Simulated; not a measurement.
# The substitutional impurity P_N in Si3N4 (P6_3/m) at charge +1

How does the lattice of Si3N4 (P6_3/m) respond to P_N at charge +1, and which states lie at the filling edge? The model is a cell of 126 host atoms with 1 N taken out and 1 P put in.

Calculated with an electronic-structure code; plane-wave PAW DFT, PBEsol; relaxation and single points of a defect supercell at fixed charge in a uniform background.

### Step 1. The starting structure

The cell holds 126 atoms: 54 Si, 71 N and 1 P. Its edges and angles: a = 13.206 Å, b = 13.206 Å, c = 8.731 Å, α = 90.0°, β = 90.0°, γ = 120.0°. It derives from Si3N4 (space group P6_3/m). Nearest the centre at fractional (0.576, 0.453, 0.583): P83 at 0.00 Å, Si101 at 1.74 Å, Si59 at 1.74 Å, Si56 at 1.74 Å, N62 at 2.78 Å, N123 at 2.82 Å, N81 at 2.82 Å, N116 at 2.82 Å. The cell carries charge +1.

The host's dielectric constants go in as inputs: (4.29, 4.29, 4.37) for the electrons alone, (8.29, 8.29, 8.25) with the ions, from a response run on this crystal (DFPT, PBEsol) at that run's own cell.

The cell's shortest repeat is 8.7 Å.

The total moment is held at 1 μB.

### Step 2. Relaxation, PBEsol

Random displacements of about 0.05 Å break the site symmetry at the start, so that the relaxation can reach a distorted minimum if there is one. Forces are taken at one point at (¼, ¼, ¼). The cell holds 1 electron fewer than the neutral one, with a uniform background that keeps it neutral on the whole. The electron count is odd, so at least one spin is unpaired; this run locks the moment at 1 μB.

qp1_M1.relax/input.yaml

```yaml
crystal:
  lattice:
    - [11.43668588, 6.60297367, 0.0]
    - [-11.43668588, 6.60297367, 0.0]
    - [0.0, 0.0, 2.91025578]
  atoms:
    - { symbol: Si, position: [0.01950046, 0.80655545, 0.75] }
    - { symbol: Si, position: [0.3528338, 0.47322211, 0.75] }
    - { symbol: Si, position: [0.68616713, 0.13988878, 0.75] }
    - { symbol: Si, position: [0.21294502, 0.01950046, 0.25] }
    - { symbol: Si, position: [0.54627835, 0.68616713, 0.25] }
    - { symbol: Si, position: [0.87961168, 0.3528338, 0.25] }
    - { symbol: Si, position: [0.13988878, 0.45372165, 0.25] }
    - { symbol: Si, position: [0.47322211, 0.12038832, 0.25] }
    - { symbol: Si, position: [0.80655545, 0.78705498, 0.25] }
    - { symbol: Si, position: [0.19344455, 0.21294502, 0.75] }
    - { symbol: Si, position: [0.52677789, 0.87961168, 0.75] }
    - { symbol: Si, position: [0.86011122, 0.54627835, 0.75] }
    - { symbol: Si, position: [0.12038832, 0.6471662, 0.75] }
    - { symbol: Si, position: [0.45372165, 0.31383287, 0.75] }
    - { symbol: Si, position: [0.78705498, 0.98049954, 0.75] }
    - { symbol: Si, position: [0.31383287, 0.86011122, 0.25] }
    - { symbol: Si, position: [0.6471662, 0.52677789, 0.25] }
    - { symbol: Si, position: [0.98049954, 0.19344455, 0.25] }
    - { symbol: "N", position: [0.0, 0.66666667, 0.75] }
    - { symbol: "N", position: [0.33333333, 0.33333333, 0.75] }
    - { symbol: "N", position: [0.66666667, 0.0, 0.75] }
    - { symbol: "N", position: [0.0, 0.33333333, 0.25] }
    - { symbol: "N", position: [0.33333333, 0.0, 0.25] }
    - { symbol: "N", position: [0.66666667, 0.66666667, 0.25] }
    - { symbol: "N", position: [0.21345843, 0.45653274, 0.75] }
    - { symbol: "N", position: [0.54679176, 0.12319941, 0.75] }
    - { symbol: "N", position: [0.8801251, 0.78986608, 0.75] }
    - { symbol: "N", position: [0.09025902, 0.8801251, 0.25] }
    - { symbol: "N", position: [0.42359235, 0.54679176, 0.25] }
    - { symbol: "N", position: [0.75692569, 0.21345843, 0.25] }
    - { symbol: "N", position: [0.12319941, 0.57640765, 0.25] }
    - { symbol: "N", position: [0.45653274, 0.24307431, 0.25] }
    - { symbol: "N", position: [0.78986608, 0.90974098, 0.25] }
    - { symbol: "N", position: [0.21013392, 0.09025902, 0.75] }
    - { symbol: "N", position: [0.54346726, 0.75692569, 0.75] }
    - { symbol: "N", position: [0.87680059, 0.42359235, 0.75] }
    - { symbol: "N", position: [0.1198749, 0.21013392, 0.25] }
    - { symbol: "N", position: [0.45320824, 0.87680059, 0.25] }
    - { symbol: "N", position: [0.78654157, 0.54346726, 0.25] }
    - { symbol: "N", position: [0.24307431, 0.78654157, 0.75] }
    - { symbol: "N", position: [0.57640765, 0.45320824, 0.75] }
    - { symbol: "N", position: [0.90974098, 0.1198749, 0.75] }
  supercell: [1, 1, 3]
  defects: [{ substitution: { at: 82, symbol: P } }]
total_charge: 1
basis:
  ecutwfc: 420
  xc_grid: 2
hamiltonian:
  xc: pbesol
  pseudopotentials: { kind: paw, paw: { folder: soft_1 }, xc_functional: pbe }
kpoints:
  mp_grid: { grid: [1, 1, 1], shift: [0.25, 0.25, 0.25] }
magnetization:
  spin_polarized: true
  initial_magnetization: 1
  spin_locking: { lock_magnetization: hard }
scf:
  occupations: { method: fixed }
  max_iter: 80
output:
  forces: true
  charged_corrections: { epsilon: [4.29, 4.29, 4.37], static_epsilon: [8.29, 8.29, 8.25] }
relax:
  f_tol: 0.02
  max_steps: 80
  random_displacement: { amplitude: 0.05, seed: 8296 }
checkpoint:
  write: "../qp1_M1.relax.run"
  compress: false
  write_wavefunctions: true
  write_every: 100000
```

The run is started by

```console
$ dft run input.yaml --threads 4 --pin off --max-ram 15073MiB --backend cpu --events-out ev --progress --plain --runs-dir out
```

Numbers of over 12 decimals in the logs are rounded to 6 here.

The log of the run:

```text
[... repeated set-up lines and file paths are left out, and long positions are rounded to six places ...]
Engine: dft, aarch64-unknown-linux-gnu
Pseudopotentials: kind: paw
Pseudopotential: Si, paw, valence charge 4, recommended cutoff 420 eV (normal), soft_1/Si.paw
Pseudopotential: N, paw, valence charge 5, recommended cutoff 420 eV (normal), soft_1/N.paw
Pseudopotential: P, paw, valence charge 5, recommended cutoff 420 eV (normal), soft_1/P.paw
Functional definition: PBEsol
  exchange = pbesol_x
  correlation = pbesol_c
Crystal: 126 atoms, lattice volume = 1318.628 Å³
Basis set: ecut = 420 eV, 25805 PW (Γ), exchange–correlation on 180×180×120 points (8 copies of the dense FFT grid, shifted against one another)
Bands: 414, of which v1, the nominal top of the filled ones, is band 288 counted from 1 (287 counted from 0)
Symmetry: 1 space group operations
k-points: 1
Non-local potential: Si, projectors of the file, l = 0: 2, l = 1: 2, l = 2: 1
Non-local potential: N, projectors of the file, l = 0: 2, l = 1: 2, l = 2: 1
Non-local potential: P, projectors of the file, l = 0: 2, l = 1: 2, l = 2: 1
PAW form: soft (Blöchl's): semilocal exchange-correlation on the pseudo side does not see the compensation charge
PAW frozen core: Si, regenerated for the run's functional, and the local potential with it (the file was generated under x = pbe(κ = 0.804, μ = 0.219515), c = pbe(β = 0.066725))
PAW frozen core: N, regenerated for the run's functional, and the local potential with it (the file was generated under x = pbe(κ = 0.804, μ = 0.219515), c = pbe(β = 0.066725))
PAW frozen core: P, regenerated for the run's functional, and the local potential with it (the file was generated under x = pbe(κ = 0.804, μ = 0.219515), c = pbe(β = 0.066725))
PAW one-centre angular grid: Si, 110 points (default); XC on 64 Gauss nodes
PAW one-centre angular grid: N, 110 points (default); XC on 64 Gauss nodes
PAW one-centre angular grid: P, 110 points (default); XC on 64 Gauss nodes
Initial density: superposition of atomic densities (chi_scale 0.1, normalization cell, long waves kept (reshape's long-wave potential 0.20 eV rms))
Starting moments: Σ|m| = 1 μB on 126 of 126 sites
Initial wavefunctions: pseudopotential atomic-orbital guess
Functional: x = pbesol(κ = 0.804, μ = 0.123457), c = pbesol(β = 0.046)
SCF iter   1: F=—  HF=-61416.237426 eV  |F-HF|=—  |Δ(HF+E_count)|=         —  Δρ=7.45e-2 (↑7.45e-2 ↓7.39e-2)  dr2=3.05e2  dr2_m=2.92e-2  M=1.000 μB ∫|m|=1.008 μB  β_m=0.30  ethr=3.10e-3  ⟨swp⟩=7.0  Hψ=3158  notcnv=0  defer=248
preconditioner: auto → Resta (q_TF=auto, 2.376 Å⁻¹)  ε∞=3.6  [insulator: Δε(μ)=0.032 eV  Ē_g=15.283 eV  n_scr=282 (ndim 8)  ℏωp=24.5 eV  f_vac=0.009  ε∞_Penn≈3.6]
spin=Collinear: Resta preconditioning applied to the charge; magnetization (m = ρ↑ − ρ↓) channel mixes plain (no charge-response kernel on spin).
SCF iter   2: F=—  HF=-61342.229047 eV  |F-HF|=—  |Δ(HF+E_count)|=    7.40e1  Δρ=3.82e-2 (↑3.82e-2 ↓3.79e-2)  dr2=7.83e1  dr2_m=1.64e-2  M=1.000 μB ∫|m|=1.019 μB  β_m=0.44  ethr=3.10e-3  ⟨swp⟩=3.0  Hψ=1426  notcnv=0  defer=248
SCF iter   3: F=—  HF=-61319.629569 eV  |F-HF|=—  |Δ(HF+E_count)|=    2.26e1  Δρ=1.40e-2 (↑1.38e-2 ↓1.40e-2)  dr2=5.79e0  dr2_m=1.60e-2  M=1.000 μB ∫|m|=1.059 μB  β_m=0.67  ethr=3.10e-3  ⟨swp⟩=3.5  Hψ=2025  notcnv=0  defer=249
SCF iter   4: F=—  HF=-61318.919840 eV  |F-HF|=—  |Δ(HF+E_count)|=   7.10e-1  Δρ=6.90e-3 (↑3.92e-3 ↓6.90e-3)  dr2=1.70e0  dr2_m=4.89e-2  M=1.000 μB ∫|m|=1.113 μB  β_m=0.55  ethr=1.01e-3  ⟨swp⟩=4.0  Hψ=1035  notcnv=0  defer=249
SCF iter   5: F=—  HF=-61318.641766 eV  |F-HF|=—  |Δ(HF+E_count)|=   2.78e-1  Δρ=2.10e-3 (↑1.35e-3 ↓2.10e-3)  dr2=1.82e-1  dr2_m=7.72e-3  M=1.000 μB ∫|m|=1.096 μB  β_m=0.77  ethr=2.95e-4  ⟨swp⟩=2.5  Hψ=1046  notcnv=0  defer=249
SCF iter   6: F=—  HF=-61318.688847 eV  |F-HF|=—  |Δ(HF+E_count)|=   4.71e-2  Δρ=2.80e-3 (↑8.42e-4 ↓2.80e-3)  dr2=3.77e-1  dr2_m=1.65e-2  M=1.000 μB ∫|m|=1.087 μB  β_m=0.60  ethr=3.17e-5  ⟨swp⟩=5.0  Hψ=1082  notcnv=0  defer=249
SCF iter   7: F=—  HF=-61318.664209 eV  |F-HF|=—  |Δ(HF+E_count)|=   2.46e-2  Δρ=1.07e-3 (↑4.70e-4 ↓1.07e-3)  dr2=4.80e-2  dr2_m=2.39e-3  M=1.000 μB ∫|m|=1.089 μB  β_m=0.58  ethr=3.17e-5  ⟨swp⟩=4.0  Hψ=1189  notcnv=0  defer=249
SCF iter   8: F=—  HF=-61318.663772 eV  |F-HF|=—  |Δ(HF+E_count)|=   4.37e-4  Δρ=5.03e-4 (↑3.04e-4 ↓5.03e-4)  dr2=9.86e-3  dr2_m=5.43e-4  M=1.000 μB ∫|m|=1.087 μB  β_m=0.63  ethr=8.35e-6  ⟨swp⟩=3.5  Hψ=986  notcnv=0  defer=249
SCF iter   9: F=—  HF=-61318.668080 eV  |F-HF|=—  |Δ(HF+E_count)|=   4.31e-3  Δρ=4.91e-4 (↑1.78e-4 ↓4.91e-4)  dr2=8.59e-3  dr2_m=4.54e-4  M=1.000 μB ∫|m|=1.087 μB  β_m=0.53  ethr=1.71e-6  ⟨swp⟩=2.0  Hψ=1104  notcnv=0  defer=249
SCF iter  10: F=—  HF=-61318.668326 eV  |F-HF|=—  |Δ(HF+E_count)|=   2.46e-4  Δρ=1.33e-4 (↑6.90e-5 ↓1.33e-4)  dr2=6.62e-4  dr2_m=3.28e-5  M=1.000 μB ∫|m|=1.088 μB  β_m=0.57  ethr=1.49e-6  ⟨swp⟩=2.0  Hψ=754  notcnv=0  defer=249
SCF iter  11: F=—  HF=-61318.668761 eV  |F-HF|=—  |Δ(HF+E_count)|=   4.35e-4  Δρ=5.60e-5 (↑3.61e-5 ↓5.60e-5)  dr2=1.67e-4  dr2_m=3.94e-6  M=1.000 μB ∫|m|=1.089 μB  β_m=0.66  ethr=1.15e-7  ⟨swp⟩=2.0  Hψ=1023  notcnv=0  defer=249
SCF iter  12: F=—  HF=-61318.668944 eV  |F-HF|=—  |Δ(HF+E_count)|=   1.84e-4  Δρ=3.36e-5 (↑2.11e-5 ↓3.36e-5)  dr2=5.46e-5  dr2_m=1.28e-6  M=1.000 μB ∫|m|=1.089 μB  β_m=0.62  ethr=2.90e-8  ⟨swp⟩=2.0  Hψ=1032  notcnv=0  defer=249
SCF iter  13: F=—  HF=-61318.668975 eV  |F-HF|=—  |Δ(HF+E_count)|=   3.12e-5  Δρ=1.38e-5 (↑8.61e-6 ↓1.38e-5)  dr2=7.97e-6  dr2_m=2.80e-7  M=1.000 μB ∫|m|=1.089 μB  β_m=0.63  ethr=1.74e-9  ⟨swp⟩=3.0  Hψ=2605  notcnv=0
SCF iter  14: F=-61318.668981 eV  HF=-61318.668981 eV  |F-HF|=1.81e-7  |Δ(HF+E_count)|=   5.38e-6  Δρ=4.98e-6 (↑3.88e-6 ↓4.98e-6)  dr2=8.92e-7  dr2_m=2.95e-8  M=1.000 μB ∫|m|=1.089 μB  ethr=1.39e-9  ⟨swp⟩=3.0  Hψ=1816  notcnv=0
SCF 1 converged in 14 iterations: F = -61318.668981 eV  dr2 = 8.92e-7
  greatest PAW one-centre occupation: 0.842 electrons in one spin orbital (limit 2), on the P atom at site 82 (counted from 0), in its partial waves of l = 0
relax step   1: F+E_penalty+E_count = -61318.66898101 eV  Δ(F+E_penalty+E_count) = +0.000e0 eV  max|allowed force component| = 1.802e1 eV/Å  Δτ_max = 0.0000 Å  (14 SCF iters, dr2 threshold 1.00e-5 eV, accepted)
[... the SCF cycles and remarks between the steps are left out from here to the last step ...]
relax step   2: F+E_penalty+E_count = -61325.98575799 eV  Δ(F+E_penalty+E_count) = -7.317e0 eV  max|allowed force component| = 6.484e0 eV/Å  Δτ_max = 0.1948 Å  (8 SCF iters, dr2 threshold 1.00e-4 eV, accepted)
relax step   3: F+E_penalty+E_count = -61329.30136628 eV  Δ(F+E_penalty+E_count) = -3.316e0 eV  max|allowed force component| = 1.303e0 eV/Å  Δτ_max = 0.1998 Å  (6 SCF iters, dr2 threshold 1.00e-4 eV, accepted)
relax step   4: F+E_penalty+E_count = -61329.61293663 eV  Δ(F+E_penalty+E_count) = -3.116e-1 eV  max|allowed force component| = 6.757e-1 eV/Å  Δτ_max = 0.2000 Å  (6 SCF iters, dr2 threshold 1.00e-4 eV, accepted)
relax step   5: F+E_penalty+E_count = -61329.66751400 eV  Δ(F+E_penalty+E_count) = -5.458e-2 eV  max|allowed force component| = 4.061e-1 eV/Å  Δτ_max = 0.0752 Å  (6 SCF iters, dr2 threshold 2.85e-5 eV, accepted)
relax step   6: F+E_penalty+E_count = -61329.69143256 eV  Δ(F+E_penalty+E_count) = -2.392e-2 eV  max|allowed force component| = 1.621e-1 eV/Å  Δτ_max = 0.1062 Å  (6 SCF iters, dr2 threshold 4.44e-5 eV, accepted)
relax step   7: F+E_penalty+E_count = -61329.70110760 eV  Δ(F+E_penalty+E_count) = -9.675e-3 eV  max|allowed force component| = 9.172e-2 eV/Å  Δτ_max = 0.0406 Å  (6 SCF iters, dr2 threshold 4.19e-6 eV, accepted)
relax step   8: F+E_penalty+E_count = -61329.70334920 eV  Δ(F+E_penalty+E_count) = -2.242e-3 eV  max|allowed force component| = 6.362e-2 eV/Å  Δτ_max = 0.0529 Å  (7 SCF iters, dr2 threshold 1.34e-6 eV, accepted)
relax step   9: F+E_penalty+E_count = -61329.70467043 eV  Δ(F+E_penalty+E_count) = -1.321e-3 eV  max|allowed force component| = 1.872e-2 eV/Å  Δτ_max = 0.0290 Å  (6 SCF iters, dr2 threshold 1.30e-6 eV, accepted)
iter 1 solved again at ethr=1.40e-11 eV; its pass at ethr=3.10e-3 eV (dr2=8.05e-8 eV) is discarded
SCF iter   1: F=—  HF=-61329.704670 eV  |F-HF|=—  |Δ(HF+E_count)|=         —  Δρ=1.30e-6 (↑1.24e-6 ↓1.30e-6)  dr2=7.99e-8  dr2_m=1.49e-9  M=1.000 μB ∫|m|=1.086 μB  β_m=0.30  ethr=1.40e-11  ⟨swp⟩=1.0  Hψ=1848  notcnv=0  defer=249
iter 2 did not close the SCF: its close was put off for a magnetic moment that had not settled (scf_convergence_deferred on its scf_iter line)
SCF iter   2: F=-61329.704670 eV  HF=-61329.704670 eV  |F-HF|=6.24e-9  |Δ(HF+E_count)|=   7.76e-9  Δρ=6.33e-7 (↑6.11e-7 ↓6.33e-7)  dr2=1.93e-8  dr2_m=8.73e-10  M=1.000 μB ∫|m|=1.086 μB  β_m=0.42  ethr=1.39e-11  ⟨swp⟩=3.0  Hψ=1842  notcnv=0
SCF iter   3: F=-61329.704670 eV  HF=-61329.704670 eV  |F-HF|=5.80e-9  |Δ(HF+E_count)|=   6.86e-9  Δρ=2.81e-7 (↑2.67e-7 ↓2.81e-7)  dr2=4.58e-9  dr2_m=2.46e-10  M=1.000 μB ∫|m|=1.086 μB  ethr=3.35e-12  ⟨swp⟩=1.0  Hψ=1852  notcnv=0
SCF 10 converged in 3 iterations: F = -61329.704670 eV  dr2 = 4.58e-9
relax step  10: F+E_penalty+E_count = -61329.70467047 eV  Δ(F+E_penalty+E_count) = -4.267e-8 eV  max|allowed force component| = 1.873e-2 eV/Å  Δτ_max = 0.0000 Å  (3 SCF iters, accepted)
NSCF: frozen V_eff on 1 k-points
the band table was solved once a step of the walk had ended and its energy, with any forces and stress, was formed, with the checks that follow a solve (4360 applications of the Hamiltonian). They found nothing against the state; [...]
SCF converged after 3 iterations
Magnetization: 1.0000 μB (288.0000 up, 287.0000 down)
Absolute magnetization: 1.0883 μB (∫|ρ↑−ρ↓|, with the PAW one-centre terms)
Spin contamination: 0.0027 ħ² per cell (⟨S²⟩ above its minimum at these occupations)
Per-site moments (μB) at R_I (Å): [(4.59520901096241e-5, 0.714560), (0.000141313, 0.714482), (-9.86242879621697e-7, 0.714541), [... 123 left out ...]
Free energy (F): -61329.704670 eV
Harris-Foulkes:  -61329.704670 eV  (|F-HF|=5.80e-9)
Internal energy: -61329.704670 eV  (E = F + TS)
E sigma→0 (E₀):  -61329.704670 eV
Fermi energy:    8.244105 (↑ 8.244105, ↓ 7.970917) eV
--- Per-component energies (eV) ---
  E_band       = 526.148150
  E_kinetic    = 11894.939894
  E_local      = -18205.623534  (includes V_loc(G=0)·N_el)
  E_nonlocal   = 3673.064772
  E_hartree    = 6432.019756
  E_xc         = -7384.710454
  E_vxc        = -8114.312317  (∫ρ·V_xc dr)
  E_paw        = -36215.707186  (= ΣΔE_a)
  E_vpaw       = -1586.024197  (= ΣTr[D̂ρ^β])
  E_aug_tail   = 0.063709  (compensation charges beyond the density's cutoff)
  E_ewald      = -21527.497017
  E_core_change = 3.745390  (= ΣΔE_core)
  E_smearing   = -0.000000  (= −TS)
  E_closure    = 0.000000  (closes the sum)
  E_deformation_potential = 16.379451  (in the stress; not in F)
  Σ components = -61329.704670   (vs F -61329.704670, Δ=0.00e0)
--- Forces (eV/Å), atoms counted from 1 ---
  atom   1  Si    -0.00139718     0.00385449    -0.00153370
  atom   2  Si    -0.00120812    -0.00224429     0.00066247
  [... 53 atoms left out ...]
  atom  56  Si     0.00695081     0.01275598    -0.00049076
  [... 2 atoms left out ...]
  atom  59  Si     0.00000540    -0.00747512     0.01795969
  [... 2 atoms left out ...]
  atom  62  N      0.01502325     0.00140175     0.00009658
  [... 11 atoms left out ...]
  atom  74  N     -0.00879148    -0.00211024     0.00415891
  [... 6 atoms left out ...]
  atom  81  N     -0.00068965    -0.00471527     0.00166028
  [... 1 atom left out ...]
  atom  83  P      0.00379080     0.00640542     0.00008631
  [... 17 atoms left out ...]
  atom 101  Si     0.00005037    -0.00705377    -0.01872747
  [... 6 atoms left out ...]
  atom 108  N     -0.00125552    -0.00417247    -0.00168899
  [... 7 atoms left out ...]
  atom 116  N     -0.00866051    -0.00228734    -0.00350735
  [... 6 atoms left out ...]
  atom 123  N     -0.00072675    -0.00470956    -0.00197589
  [... 3 atoms left out ...]
  max |Σ_I F_I| component: 1.80e-5 eV/Å
--- Charged-cell corrections in eV (Makov–Payne, q = +1.000 e, ε = [8.290, 8.290, 8.250]) ---
  F (periodic)     = -61329.704670  (uncorrected; the corrections below are reported, never added to it)
  E_corr1          = +0.218289  (monopole, q²α_M/2ε̄L, of the cell on which ε is isotropic)
  F Makov-Payne    = -61329.486381  (F + E_corr1; no measured alignment; for a localised charge, not one spread in a band: unchecked)
  no potential alignment in this run, which stands beside a crystal: run the host's input off dft write-host-input, and read the two finished runs by dft place-levels (neither reads a slab, a wire or a sheet, whose cell leaves a vacuum)
--- Band table (eV) ---
  k-point 0 ↑: bands = ["-9.8324", "-9.6517", "-9.5769", "-9.2031", [... 406 left out ...] "17.1796", "17.2067", "17.2285", "17.2614"]
  k-point 0 ↓: bands = ["-9.8264", "-9.6436", "-9.5747", "-9.1979", [... 406 left out ...] "17.1973", "17.2161", "17.2359", "17.2667"]
--- Relaxed structure (10 steps of the walk, 10 accepted, 0 SCFs on fresh bases) ---
  F+E_penalty+E_count = -61329.70467047 eV   max|allowed force component| = 1.873e-2 eV/Å
  atoms:
    - { symbol: Si, position: [0.022087, 0.809797, 0.250202] }
    - { symbol: Si, position: [0.352852, 0.472748, 0.250084] }
    [... 53 atoms left out ...]
    - { symbol: Si, position: [0.399913, 0.263071, 0.583522] }
    [... 2 atoms left out ...]
    - { symbol: Si, position: [0.657702, 0.537271, 0.396483] }
    [... 2 atoms left out ...]
    - { symbol: N, position: [0.315115, 0.326605, 0.583553] }
    [... 11 atoms left out ...]
    - { symbol: N, position: [0.444292, 0.230628, 0.411227] }
    [... 6 atoms left out ...]
    - { symbol: N, position: [0.793659, 0.550533, 0.413362] }
    [... 1 atom left out ...]
    - { symbol: P, position: [0.560200, 0.435294, 0.583506] }
    [... 17 atoms left out ...]
    - { symbol: Si, position: [0.657690, 0.537265, 0.770530] }
    [... 6 atoms left out ...]
    - { symbol: N, position: [0.670109, 0.672326, 0.755267] }
    [... 7 atoms left out ...]
    - { symbol: N, position: [0.444235, 0.230597, 0.755815] }
    [... 6 atoms left out ...]
    - { symbol: N, position: [0.793660, 0.550544, 0.753667] }
    [... 3 atoms left out ...]
```

Wall time 9.8 min (4 threads of Arm Neoverse V2, shared host); peak memory 5.5 GiB; 38 min of CPU time.

Step by step:

| step | energy less that of the first step (eV) | largest force component (eV/Å) |
| --- | --- | --- |
| 1 | 0.0000 | 18.0159 |
| 2 | -7.3168 | 6.4845 |
| 3 | -10.6324 | 1.3027 |
| 4 | -10.9440 | 0.6757 |
| 5 | -10.9985 | 0.4061 |
| 6 | -11.0225 | 0.1621 |
| 7 | -11.0321 | 0.0917 |
| 8 | -11.0344 | 0.0636 |
| 9 | -11.0357 | 0.0187 |
| 10 | -11.0357 | 0.0187 |

The atoms that moved most (Å, from the sites as typed, ahead of the random displacement, the mean shift of all atoms taken out):

| atom | dx | dy | dz | length |
| --- | --- | --- | --- | --- |
| Si56 | -0.033 | -0.692 | 0.000 | 0.693 |
| P83 | 0.021 | -0.227 | 0.000 | 0.228 |
| Si59 | 0.002 | 0.137 | -0.178 | 0.225 |
| Si101 | 0.002 | 0.137 | 0.178 | 0.225 |
| N76 | 0.060 | 0.202 | 0.000 | 0.211 |
| N62 | -0.130 | -0.166 | 0.000 | 0.211 |
| Si52 | -0.113 | -0.137 | 0.000 | 0.177 |
| N116 | 0.004 | -0.165 | 0.049 | 0.172 |

The largest force component ends at 0.0187 eV/Å, within the tolerance of 0.02 eV/Å. The energy fell by 11.04 eV, counted from the randomly displaced start.

Neighbours of P83 at the end:

| atom | distance (Å) |
| --- | --- |
| Si101 | 2.098 |
| Si59 | 2.099 |
| Si56 | 2.200 |
| N74 | 2.788 |
| N116 | 2.789 |
| N62 | 2.809 |
| N125 | 2.969 |
| N41 | 2.969 |

(Part 1 of 2 ends here.)

[Logs are printed without paths, hosts, clocks, repeated set-up lines and the standing remarks that a program may print on its own settings, such as how far it seeks lower states.]

[Hosts, paths, dates, database ids (printed as entryN), source tags and the programs' standing remarks are cut or masked in the printed files.]

[A defect's name tells the site on which it was built; relaxed atoms can leave that site.]

[For some hosts the program warned that the k-mesh of the response run may be too coarse for force constants and the static dielectric constant; such warnings are not shown here.]
